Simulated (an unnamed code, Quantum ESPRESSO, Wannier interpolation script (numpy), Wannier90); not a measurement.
# Fe4N: intrinsic Hall effects, part 2 of 3

Wanted: a Wannier model of Fe4N with spin–orbit coupling, checked against the run, and its Hall response.

Quantum ESPRESSO and Wannier90; PBE, plane waves, spinors with spin–orbit coupling; Wannier interpolation.

So far. Step 2 (Self-consistent run): The run ends ferromagnetic, in the typed pattern.

### 7. Check of the interpolation

Level of this step: PBE plane-wave DFT on spinors with spin-orbit coupling, PseudoDojo norm-conserving fully relativistic potentials; Wannier interpolation (Wannier90).

Before any sum the model is held against the path.

File w.win:

```
(the same file with)
geninterp = true
```

Launch:

```sh
> OMP_NUM_THREADS=1 postw90.x w > geninterp.out
```

The program printed:

```text
[excerpt: banners, tables of k-points and intermediate centres left out]
                                    SYSTEM
                                    ------
                              Lattice Vectors (Ang)
                    a_1     3.673673   0.000000   0.000000
                    a_2     0.000000   3.673673   0.000000
                    a_3     0.000000   0.000000   3.673673
                   Unit Cell Volume:      49.57943  (Ang^3)
                        Reciprocal-Space Vectors (Ang^-1)
                    b_1     1.710328   0.000000   0.000000
                    b_2     0.000000   1.710328   0.000000
                    b_3     0.000000   0.000000   1.710328
 *----------------------------------------------------------------------------*
 |   Site       Fractional Coordinate          Cartesian Coordinate (Ang)     |
 +----------------------------------------------------------------------------+
 | fe   1   0.00000   0.50000   0.50000   |    0.00000   1.83684   1.83684    |
 | fe   2   0.50000   0.50000   0.00000   |    1.83684   1.83684   0.00000    |
 | fe   3   0.50000   0.00000   0.50000   |    1.83684   0.00000   1.83684    |
 | fe   4   0.00000   0.00000   0.00000   |    0.00000   0.00000   0.00000    |
 | n    1   0.50000   0.50000   0.50000   |    1.83684   1.83684   1.83684    |
 *----------------------------------------------------------------------------*
 *-------------------------------- POSTW90 -----------------------------------*
 |  Number of Wannier Functions               :                80             |
 |  Number of electrons per state             :                 1             |
 |  Scissor shift applied to conduction bands :             0.000             |
 |  Number of valence bands                   :       not defined             |
[... cut ...]
 |  Global interpolation k-points defined     :                 F             |
 *----------------------------------------------------------------------------*
 *----------------------------------------------------------------------------*
 *------------------------Generic Band Interpolation--------------------------*
 |  Compute Properties at given k-points      :                 T             |
 |  Calculate band gradients                  :                 F             |
 |  Write data into a single file             :                 T             |
 *----------------------------------------------------------------------------*
 *---------------------------------- K-MESH ----------------------------------*
 +----------------------------------------------------------------------------+
 |                    Distance to Nearest-Neighbour Shells                    |
 |                    ------------------------------------                    |
 |          Shell             Distance (Ang^-1)          Multiplicity         |
 |          -----             -----------------          ------------         |
 +----------------------------------------------------------------------------+
 | The b-vectors are chosen automatically                                     |
 | The following shells are used:                       1                     |
 +----------------------------------------------------------------------------+
 |                        Shell   # Nearest-Neighbours                        |
 |                        -----   --------------------                        |
 |                          1               6                                 |
 +----------------------------------------------------------------------------+
 | Completeness relation is fully satisfied [Eq. (B1), PRB 56, 12847 (1997)]  |
 +----------------------------------------------------------------------------+
 |                  b_k Vectors (Ang^-1) and Weights (Ang^2)                  |
 |                  ----------------------------------------                  |
 |            No.         b_k(x)      b_k(y)      b_k(z)        w_b           |
 |            ---        --------------------------------     --------        |
 +----------------------------------------------------------------------------+
 |                           b_k Directions (Ang^-1)                          |
 |                           -----------------------                          |
 |            No.           x           y           z                         |
 |            ---        --------------------------------                     |
 +----------------------------------------------------------------------------+
 Reading restart information from file w.chk :
 written on   at 23:28:13 ... done
 *---------------------------------------------------------------------------*
 |                      Generic Band Interpolation routines                  |
 *---------------------------------------------------------------------------*
 |                                All done.                                  |
 *---------------------------------------------------------------------------*
 *===========================================================================*
 *===========================================================================*
 All done: postw90 exiting
[key lines of the parts left out:]
|  Fermi energy (eV)                         :             0.000             |
```

Wannier model against the run's bands. The electronic bands at the labelled points (eV, zero at the Fermi level; # counts the bands kept):

```csv
point,#30,#31,#32,#33,#34,#35,#36,#37
Γ,-0.64,-0.57,-0.54,-0.52,0.17,0.17,1.79,1.80
halfway,-0.76,-0.65,-0.27,-0.23,0.18,0.19,1.21,1.24
X,-0.67,-0.64,-0.22,0.11,0.11,0.14,0.41,0.44
halfway,-0.91,-0.51,-0.14,-0.11,-0.01,0.38,0.50,0.72
M,-0.66,-0.65,-0.02,0.04,0.18,0.39,0.60,0.73
halfway,-0.53,-0.36,-0.19,-0.13,-0.08,0.02,1.05,1.07
Γ,-0.64,-0.57,-0.54,-0.52,0.17,0.17,1.79,1.80
halfway,-0.66,-0.63,0.07,0.09,0.43,0.45,0.50,0.57
R,-0.73,-0.73,-0.63,-0.60,-0.58,-0.24,-0.24,1.50
halfway,-0.88,-0.71,-0.35,0.00,0.07,0.10,0.73,1.18
X,-0.67,-0.64,-0.22,0.11,0.11,0.14,0.41,0.44
```

The same for DFT:

```csv
point,#30,#31,#32,#33,#34,#35,#36,#37
Γ,-0.64,-0.57,-0.54,-0.52,0.17,0.17,1.79,1.80
X,-0.67,-0.64,-0.22,0.11,0.11,0.14,0.41,0.44
M,-0.66,-0.65,-0.02,0.04,0.18,0.39,0.60,0.73
Γ,-0.64,-0.57,-0.54,-0.52,0.17,0.17,1.79,1.80
R,-0.73,-0.73,-0.63,-0.60,-0.58,-0.24,-0.24,1.50
X,-0.67,-0.64,-0.22,0.11,0.11,0.14,0.41,0.44
```

Numbers from this step:

| Item | Value |
| --- | --- |
| miss along the path near the Fermi energy, r.m.s. | 0.0071 eV |
| miss along the path near the Fermi energy, largest | 0.0919 eV |

### 8. Hall conductivity by postw90

postw90 sums the same curvature point by point at zero temperature, here on a coarse mesh as a check of size and sign.

File w.win:

```
(the same file with)
berry = true
berry_task = ahc
berry_kmesh = 12 12 12
berry_curv_adpt_kmesh = 3
berry_curv_adpt_kmesh_thresh = 100
fermi_energy_min = 18.1060
fermi_energy_max = 20.1060
fermi_energy_step = 0.1
```

Launch:

```sh
> OMP_NUM_THREADS=1 mpirun -n 4 postw90.x w > ahc.out
```

The program printed:

```text
[excerpt: banners, tables of k-points and intermediate centres left out]
                                    SYSTEM
                                    ------
                              Lattice Vectors (Ang)
                    a_1     3.673673   0.000000   0.000000
                    a_2     0.000000   3.673673   0.000000
                    a_3     0.000000   0.000000   3.673673
                   Unit Cell Volume:      49.57943  (Ang^3)
                        Reciprocal-Space Vectors (Ang^-1)
                    b_1     1.710328   0.000000   0.000000
                    b_2     0.000000   1.710328   0.000000
                    b_3     0.000000   0.000000   1.710328
 *----------------------------------------------------------------------------*
 |   Site       Fractional Coordinate          Cartesian Coordinate (Ang)     |
 +----------------------------------------------------------------------------+
 | fe   1   0.00000   0.50000   0.50000   |    0.00000   1.83684   1.83684    |
 | fe   2   0.50000   0.50000   0.00000   |    1.83684   1.83684   0.00000    |
 | fe   3   0.50000   0.00000   0.50000   |    1.83684   0.00000   1.83684    |
 | fe   4   0.00000   0.00000   0.00000   |    0.00000   0.00000   0.00000    |
 | n    1   0.50000   0.50000   0.50000   |    1.83684   1.83684   1.83684    |
 *----------------------------------------------------------------------------*
 *-------------------------------- POSTW90 -----------------------------------*
 |  Number of Wannier Functions               :                80             |
 |  Number of electrons per state             :                 1             |
 |  Scissor shift applied to conduction bands :             0.000             |
 |  Number of valence bands                   :       not defined             |
[... cut ...]
 ==========  -456.0948  -462.3086  -466.5337
 Fermi energy (ev):   19.1060
  Points triggering refinement:   28( 1.62%)
 AHC (S/cm)       x          y          z
 ==========  -590.1622  -559.9440  -526.0076
 Fermi energy (ev):   19.2060
  Points triggering refinement:   13( 0.75%)
 AHC (S/cm)       x          y          z
 ==========  -504.7483  -489.9133  -509.0466
 Fermi energy (ev):   19.3060
  Points triggering refinement:   12( 0.69%)
 AHC (S/cm)       x          y          z
 ==========  -218.1365  -193.1489  -210.5915
 Fermi energy (ev):   19.4060
  Points triggering refinement:    0( 0.00%)
 AHC (S/cm)       x          y          z
 ==========  -292.3875  -289.4948  -290.0092
 Fermi energy (ev):   19.5060
  Points triggering refinement:   24( 1.39%)
 AHC (S/cm)       x          y          z
 ==========  -359.5132  -365.7670  -376.5711
 Fermi energy (ev):   19.6060
  Points triggering refinement:   12( 0.69%)
 AHC (S/cm)       x          y          z
 ==========  -323.3161  -312.6388  -316.6060
 Fermi energy (ev):   19.7060
  Points triggering refinement:    2( 0.12%)
 AHC (S/cm)       x          y          z
 ==========  -713.0844  -419.2149  -706.8579
 Fermi energy (ev):   19.8060
  Points triggering refinement:    0( 0.00%)
 AHC (S/cm)       x          y          z
 ==========  -143.6937  -144.0718  -145.3991
 Fermi energy (ev):   19.9060
  Points triggering refinement:    3( 0.17%)
 AHC (S/cm)       x          y          z
 ==========  -344.8838  -335.7637  -320.6848
 Fermi energy (ev):   20.0060
  Points triggering refinement:   22( 1.27%)
 AHC (S/cm)       x          y          z
 ==========  -338.8230  -343.6227  -332.1702
 Fermi energy (ev):   20.1060
  Points triggering refinement:   11( 0.64%)
 AHC (S/cm)       x          y          z
 ==========  -348.6981  -308.7190  -272.3372
 *===========================================================================*
 *===========================================================================*
 All done: postw90 exiting
```

T = 0 K, mesh [12, 12, 12]. Table of anomalous Hall conductivity by shift of the Fermi energy, zero at the Fermi energy typed for the model:

```csv
shift of the Fermi energy (eV),yz (S/cm),zx (S/cm),xy (S/cm)
-1.000,40.3,42.7,-2
-0.900,-171,-131,-34.7
-0.800,-330,-301,-278
-0.700,-513,-488,-498
-0.600,-196,-249,-210
-0.500,-122,-133,-120
-0.400,-223,-196,-219
-0.300,-209,-231,-235
-0.200,-482,-517,-474
-0.100,-456,-462,-466
0.000,-590,-560,-526
0.100,-505,-490,-509
0.200,-218,-193,-211
0.300,-292,-290,-290
0.400,-360,-366,-377
0.500,-323,-313,-317
0.600,-713,-419,-707
0.700,-144,-144,-145
0.800,-345,-336,-321
0.900,-339,-344,-332
1.000,-349,-309,-272
```

The scan is centred on the Fermi energy typed for the model. At zero temperature and on this coarse mesh it is a rough check: at zero shift it gives (-590, -560, -526) S/cm, and the dense sum at 300 K, made further on, gives (-1004, -1004, -1004). The two lie far apart, so the check confirms nothing.

[end of part 2 of 3]

[Logs and program files are shortened in this print: banners, set-up blocks, solver, clock and traceback lines can be left out without a mark of their own.]

[Logs are printed without paths, hosts, clocks, repeated set-up lines and the standing remarks that a program may print on its own settings, such as how far it seeks lower states.]

[Hosts, paths, dates, database ids (printed as entryN), source tags and the programs' standing remarks are cut or masked in the printed files.]

[Where a cell is said to come from a database of computed structures, the database is the Materials Project.]

[Lattice constants of own cells that a recipe calls measured were typed without a cited source.]

[This study's Quantum ESPRESSO runs used version 7.5.]
